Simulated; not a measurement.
# The complex V_C-H in SiC (F-43m) at charge +1, part 2 of 2

One charge state (+1) of a complex in SiC (F-43m), run in a cell of 54 host atoms with 1 C taken out and 1 H put in.

Plane-wave PAW DFT, r2SCAN; relaxation and single points of a defect supercell at fixed charge in a uniform background.

So far. Step 2 (Geometry, r2SCAN): Neighbours of the added atoms: H54: Si28 1.64, Si32 1.64, C12 2.50 Å.

## Step 3: Single point on the relaxed structure

Level of this step: plane-wave PAW DFT, r2SCAN; single point of a charged defect supercell on the structure relaxed with r2SCAN; PAW set soft_1.

This run also reports how far each state near the gap is spread.

qp1.point/input.yaml

```yaml
crystal:
  checkpoint: "../qp1.relax.run"
  host: checkpoint
total_charge: 1
basis:
  ecutwfc: 500
  xc_grid: 2
hamiltonian:
  xc: r2scan
  pseudopotentials: { kind: paw, paw: { folder: soft_1 } }
kpoints:
  mp_grid: { grid: [2, 2, 2], shift: [0.5, 0.5, 0.5] }
scf:
  occupations: { method: fixed }
  max_iter: 100
output:
  forces: true
  eigenvalues: true
  charged_corrections:
    epsilon: 7.06
    static_epsilon: 10.43
    defect_position: [0.416667, 0.416667, 0.416667]
  eigenstates: { localisation: true }
  populations: true
  band_densities: [{ bands: [v1, v1] }, { bands: [c1, c1] }]
  write_density: true
  write_potential: true
  volumetric_format: npy
  elf: true
checkpoint:
  read: "../qp1.relax.run"
  write: "../qp1.point.run"
  compress: false
  write_wavefunctions: false
  write_every: 100000
```

Command:

```sh
$ dft run input.yaml --threads 4 --pin off --max-ram 7536MiB --backend cpu --events-out ev --progress --plain --runs-dir out
```

Numbers of over 12 decimals in the logs are rounded to 6 here.

Output:

```text
[...]
crystal.checkpoint: the structure is that of <dir>, a `relax` run, at its step 23: its result, under r2scan at a charge of 1 e; 54 atoms read, 0 with a starting moment; crystal.structure_sha256 for this input is
[...]
Crystal: 54 atoms, lattice volume = 558.142 Å³
Basis set: ecut = 500 eV, 14163 PW (Γ), exchange–correlation on 144×144×144 points (8 copies of the dense FFT grid, shifted against one another)
Bands: 160, of which v1, the nominal top of the filled ones, is band 106 counted from 1 (105 counted from 0)
Symmetry: 1 space group operations
[...]
k-points: 4 of 8 (time reversal used)
[...]
SCF iter   1: F=—  HF=-23836.272479 eV  |F-HF|=—  |Δ(HF+E_count)|=         —  Δρ=8.34e-7  dr2=3.14e-9  dr2_τ=1.73e-10  ethr=4.69e-12  ⟨swp⟩=3.0  Hψ=1493  notcnv=0
[...]
SCF iter   2: F=-23836.272479 eV  HF=-23836.272479 eV  |F-HF|=1.08e-9  |Δ(HF+E_count)|=   1.71e-9  Δρ=5.27e-7  dr2=1.24e-9  dr2_τ=2.28e-11  ethr=1.48e-12  ⟨swp⟩=7.0  Hψ=3070  notcnv=0
SCF 1 converged in 2 iterations: F = -23836.272479 eV  dr2 = 1.24e-9
[...]
SCF converged after 2 iterations
Free energy (F): -23836.272479 eV
[...]
Internal energy: -23836.272479 eV  (E = F + TS)
E sigma→0 (E₀):  -23836.272479 eV
Fermi energy:    9.894479 eV
[...]
--- Forces (eV/Å), atoms counted from 1 ---
  atom   1  Si    -0.00084724     0.00036375    -0.00026807
  atom   2  C     -0.00390623     0.00367250    -0.00041929
  [... 7 atoms left out ...]
  atom  10  C     -0.00095788    -0.00190920     0.00008636
  [... 5 atoms left out ...]
  atom  16  C      0.00582216    -0.00223792     0.00431083
  [... 7 atoms left out ...]
  atom  24  C      0.00680336     0.00860696    -0.00904570
  [... 2 atoms left out ...]
  atom  27  Si     0.00055696     0.00107240     0.00208965
  atom  28  Si    -0.01050407    -0.00292842     0.00606530
  [... 2 atoms left out ...]
  atom  31  C      0.00693319    -0.01220115     0.01292877
  atom  32  Si    -0.01157758     0.00920906    -0.00424133
  [... 11 atoms left out ...]
  atom  44  Si     0.00806749    -0.00361267    -0.00244181
  atom  45  C     -0.00118302    -0.00101873     0.00239886
  [... 8 atoms left out ...]
  atom  54  H      0.00275767     0.00043710     0.00363486
  max |Σ_I F_I| component: 6.80e-3 eV/Å
--- Charged-cell corrections in eV (Makov–Payne, q = +1.000 e, ε = 7.060 of the electrons, 10.430 with the ions) ---
[...]
E_corr1          = +0.357746  (monopole, q²α_M/2εL)
  F Makov-Payne    = n/a  (the rows are of the electrons' constant alone; dft place-levels tells what screens the charge)
[...]
--- Band table (eV) ---
[...]
[... further k-points left out ...]
--- Löwdin populations: 54 sites ---
  site symbol       q [e]
     0     Si      2.9342
     1      C      4.9650
  [... 7 atoms left out ...]
     9      C      4.9167
  [... 5 atoms left out ...]
    15      C      4.9575
  [... 7 atoms left out ...]
    23      C      4.9339
  [... 2 atoms left out ...]
    26     Si      3.2594
    27     Si      2.9698
  [... 2 atoms left out ...]
    30      C      4.9339
    31     Si      2.9696
  [... 11 atoms left out ...]
    43     Si      3.2673
    44      C      4.9167
  [... 8 atoms left out ...]
    53      H      1.1537
  spilling = 0.010136 (of n_electrons = 212.000000)
--- Band densities, each state counted as filled ---
  window                                       electrons  max residual (eV)  cut levels
  bands: [v1, v1]                               2.000000             3.0e-9           0
  bands: [c1, c1]                               2.000000             2.5e-5           0
```

Elapsed: 24 s, on 4 threads of Arm Neoverse V1, shared host; peak memory 2.3 GiB.

States next to the filling edge at the first k-point, on the run's own zero (eigenstates.tsv). The participation number counts the atoms that a state is spread over, of 54; bands count from 0.

```csv
spin,band,energy (eV),occupation,participation,largest share on,share
both,100,8.431,2.00,33.7,C37,0.05
both,101,8.513,2.00,35.9,C10,0.05
both,102,8.553,2.00,36.4,C18,0.05
both,103,9.010,2.00,32.6,C37,0.05
both,104,9.020,2.00,31.7,C6,0.05
both,105,9.895,2.00,12.5,Si27,0.18
both,106,11.772,0.00,15.8,Si32,0.13
both,107,11.887,0.00,21.2,Si44,0.15
both,108,12.112,0.00,34.7,Si27,0.08
both,109,12.287,0.00,46.0,Si27,0.06
both,110,12.319,0.00,45.5,Si28,0.04
```

Under r2SCAN at the first k-point of a 2×2×2 shifted mesh, the highest filled state is spread over 13 of 54 atoms, and the lowest empty one, 1.88 eV above it, is spread over 16 of 54 atoms.

Löwdin populations of the atoms near the centre, and their excess over far atoms of the same element, which can also hold differences between inequivalent host sites (the log counts sites from 0):

```csv
atom,distance from the centre (Å),electrons,excess
H54,1.00,1.154,-
Si27,1.89,3.259,0.326
Si44,1.90,3.267,0.334
Si32,2.04,2.970,0.036
Si28,2.04,2.970,0.036
C10,2.99,4.917,-0.046
C45,3.01,4.917,-0.046
C31,3.03,4.934,-0.029
```

Smooth density of the highest filled band in the ac plane at fractional y = 0.417, through the centre, with atoms of C within 0.45 Å of it.

Values in units of 1e-2 Å⁻³, 13 rows by 16 columns, each cell a mean:
```
0.2 0.1 0.0 0.1 0.2 0.8 2.0 2.0 0.5 0.1 0.2 0.1 0.5 1.9 2.0 0.9
1.0 0.3 0.1 0.0 0.2 0.8 1.2 0.6 0.2 0.0 0.1 0.1 0.1 0.2 0.4 0.7
2.3 1.4 0.5 0.2 0.2 0.7 2.7 1.9 0.3 0.0 0.1 0.2 0.3 0.1 0.1 0.5
0.3 1.7 2.7 0.6 0.2 1.0 3.3 1.8 0.3 0.1 0.1 0.3 0.4 0.3 0.1 0.1
0.1 0.4 1.1 0.7 1.5 1.9 1.1 1.2 0.3 0.1 0.1 0.1 0.1 0.1 0.1 0.1
0.4 0.3 0.1 0.2 1.6 4.6 2.3 0.3 0.1 0.1 0.5 0.3 0.0 0.0 0.0 0.1
0.5 1.4 0.4 0.2 0.4 1.2 1.3 0.4 0.4 0.2 0.9 1.4 0.2 0.2 0.2 0.2
1.2 1.7 1.1 0.3 2.0 3.4 2.8 3.0 3.7 2.0 0.5 1.7 1.2 1.3 1.0 0.9
1.1 1.1 0.2 0.1 1.4 6.2 9.1 8.3 9.5 6.9 1.2 0.2 0.4 1.1 1.2 0.9
0.2 0.2 0.1 0.2 0.4 1.1 4.2 5.9 6.2 5.0 1.0 0.3 0.3 0.1 0.2 0.2
0.2 0.1 0.0 0.1 0.5 1.8 2.3 0.9 0.9 0.7 0.7 2.7 1.2 0.2 0.0 0.1
0.4 0.5 0.2 0.1 0.1 0.8 4.8 3.8 0.6 0.2 1.2 5.2 2.4 0.4 0.1 0.1
0.2 0.3 0.3 0.2 0.4 1.9 5.2 3.4 0.4 0.5 0.5 0.4 3.4 4.3 1.7 0.4
```
Columns run along a (9.2 Å), rows up along c (9.2 Å). Atoms in or near the plane, at fractional coordinates: C at (0.09, 0.08), C at (0.10, 0.41), C at (0.08, 0.75), C at (0.42, 0.08), C at (0.42, 0.75), C at (0.75, 0.08), C at (0.75, 0.41), C at (0.75, 0.74).

Smooth density of the lowest empty band in the ac plane at fractional y = 0.417, through the centre, with atoms of C within 0.45 Å of it.

Values in units of 1e-2 Å⁻³, 13 rows by 16 columns, each cell a mean:
```
0.6 0.1 0.1 0.1 0.3 0.8 0.6 0.5 0.3 0.1 0.1 0.1 0.3 0.4 0.4 0.9
1.9 0.4 0.1 0.2 0.2 1.1 1.7 0.6 0.2 0.1 0.1 0.1 0.0 0.1 0.2 1.2
1.8 1.2 0.3 0.5 0.4 0.5 2.1 1.0 0.1 0.0 0.1 0.3 0.2 0.0 0.1 0.3
0.6 2.2 1.5 0.3 0.4 0.4 1.4 1.7 0.5 0.2 0.1 0.1 0.1 0.1 0.1 0.2
0.7 0.9 0.5 0.7 3.1 3.7 1.5 0.6 0.7 0.6 0.3 0.1 0.0 0.1 0.1 0.3
0.3 0.2 0.1 0.8 4.6 9.3 6.3 1.5 0.2 0.1 0.2 0.1 0.0 0.0 0.1 0.2
0.2 0.4 0.2 0.3 1.1 2.5 2.7 1.3 0.4 0.1 0.1 0.2 0.2 0.1 0.1 0.1
0.5 0.6 0.8 0.2 0.8 1.0 0.5 0.4 0.5 0.3 0.2 0.7 0.7 0.4 0.3 0.4
0.4 0.3 0.5 0.2 0.8 2.2 2.0 1.1 1.2 1.2 0.4 0.2 0.4 0.3 0.2 0.4
0.2 0.1 0.1 0.1 0.2 1.0 1.5 1.1 0.8 0.9 0.5 0.2 0.1 0.1 0.1 0.2
0.1 0.1 0.0 0.1 0.1 0.4 0.7 0.3 0.2 0.2 0.4 0.8 0.3 0.1 0.0 0.0
0.1 0.2 0.1 0.0 0.1 0.6 1.6 1.0 0.2 0.1 0.3 1.3 1.0 0.3 0.1 0.0
0.1 0.2 0.2 0.1 0.1 0.4 1.5 1.2 0.3 0.1 0.1 0.4 1.7 1.2 0.3 0.2
```
Columns run along a (9.2 Å), rows up along c (9.2 Å). Atoms in or near the plane, at fractional coordinates: C at (0.09, 0.08), C at (0.10, 0.41), C at (0.08, 0.75), C at (0.42, 0.08), C at (0.42, 0.75), C at (0.75, 0.08), C at (0.75, 0.41), C at (0.75, 0.74).

ELF in the ac plane at fractional y = 0.417, through the centre, with atoms of C within 0.45 Å of it. It is the smooth field of the valence electrons, not physical close to the nuclei.

Values, 13 rows by 16 columns, each cell a mean:
```
0.45 0.55 0.50 0.54 0.38 0.39 0.56 0.54 0.58 0.50 0.31 0.53 0.59 0.55 0.54 0.34
0.82 0.58 0.20 0.10 0.40 0.79 0.72 0.33 0.10 0.24 0.68 0.77 0.45 0.12 0.14 0.60
0.65 0.49 0.62 0.33 0.47 0.72 0.50 0.61 0.39 0.25 0.66 0.63 0.59 0.48 0.20 0.59
0.80 0.37 0.71 0.76 0.42 0.78 0.55 0.49 0.82 0.51 0.68 0.67 0.30 0.78 0.63 0.55
0.54 0.69 0.66 0.69 0.41 0.49 0.68 0.65 0.71 0.54 0.33 0.68 0.70 0.72 0.72 0.31
0.69 0.49 0.20 0.17 0.45 0.84 0.63 0.24 0.15 0.31 0.65 0.62 0.35 0.20 0.23 0.48
0.78 0.72 0.50 0.19 0.15 0.52 0.67 0.23 0.08 0.32 0.71 0.76 0.63 0.27 0.12 0.48
0.72 0.23 0.54 0.71 0.49 0.36 0.30 0.26 0.39 0.57 0.75 0.43 0.31 0.72 0.49 0.56
0.71 0.75 0.69 0.82 0.65 0.57 0.74 0.71 0.78 0.63 0.63 0.78 0.67 0.79 0.74 0.37
0.54 0.46 0.34 0.34 0.37 0.50 0.63 0.57 0.54 0.56 0.51 0.49 0.38 0.34 0.36 0.44
0.85 0.72 0.31 0.08 0.34 0.77 0.80 0.49 0.13 0.27 0.72 0.82 0.55 0.16 0.11 0.59
0.64 0.29 0.65 0.45 0.42 0.72 0.39 0.52 0.52 0.29 0.66 0.50 0.41 0.64 0.33 0.59
0.83 0.58 0.70 0.83 0.46 0.73 0.69 0.54 0.85 0.59 0.61 0.79 0.49 0.80 0.73 0.46
```
Columns run along a (9.2 Å), rows up along c (9.2 Å). Atoms in or near the plane, at fractional coordinates: C at (0.09, 0.08), C at (0.10, 0.41), C at (0.08, 0.75), C at (0.42, 0.08), C at (0.42, 0.75), C at (0.75, 0.08), C at (0.75, 0.41), C at (0.75, 0.74).

From the caveats of place-levels on the r2SCAN run of this state at a 2×2×2 shifted mesh, each cut to its opening words:

- charge +1: it parts from the run at its places by a charge that spreads by about 1.8 Å along one vector (1.3 Å or more is wide), by its potential at epsilon 7.06, taken [...]
- charge +1: its alignment with the host at atomic sites is doubtful: the mean over the far sites moves by -0.1270 eV from their farther parts to their nearer, more than [...]

## Step 4: Summary of results

* charge: +1
* total moment: none, the run has no spin polarisation
* energy gained in the first finished relaxation of this state as set up: 2.82 eV, from the start as set up
* largest displacement from the places given at the start: 0.91 Å
* atoms nearest to the centre: H 1.00, Si 1.89, Si 1.90, Si 2.04, Si 2.04, C 2.99, C 3.01, C 3.03, C 3.03 Å
* highest filled state at the first k-point: spread over 13 of 54 atoms
* lowest empty state at the first k-point: 1.88 eV above it, spread over 16 of 54 atoms

At charge +1 the cell relaxes by 2.82 eV from its start (a figure that depends in part on that start) in its first finished relaxation; after the last one (r2SCAN) atoms stand up to 0.91 Å from the places given at the start; at the first k-point the highest filled state is spread over 13 of 54 atoms and the lowest empty one lies 1.88 eV above it. place-levels (r2SCAN) holds charge +1 at 0 μB (lowest) and 2 μB (0.74 eV over the lowest), and puts (+2/+1) at 0.47 eV and (+1/0) at 1.68 eV above the valence top, with a gap of 1.71 eV. The energy fell by 2.816 eV from the randomly displaced start; against the sites as typed, H54 ends farthest off, by 0.91 Å, once the mean shift is taken out. Against a neutral run at the same places, place-levels reads the difference in charge as wide (1.80 Å where it is widest against the cell, wide from 1.31 Å); the carrier so read can be that of either run. What this leaves open: r2SCAN makes the gap too small and tends to spread out bound carriers.

[Logs are printed without paths, hosts, clocks, repeated set-up lines and the standing remarks that a program may print on its own settings, such as how far it seeks lower states.]

[Hosts, paths, dates, database ids (printed as entryN), source tags and the programs' standing remarks are cut or masked in the printed files.]

[A defect's name tells the site on which it was built; relaxed atoms can leave that site.]

[For some hosts the program warned that the k-mesh of the response run may be too coarse for force constants and the static dielectric constant; such warnings are not shown here.]
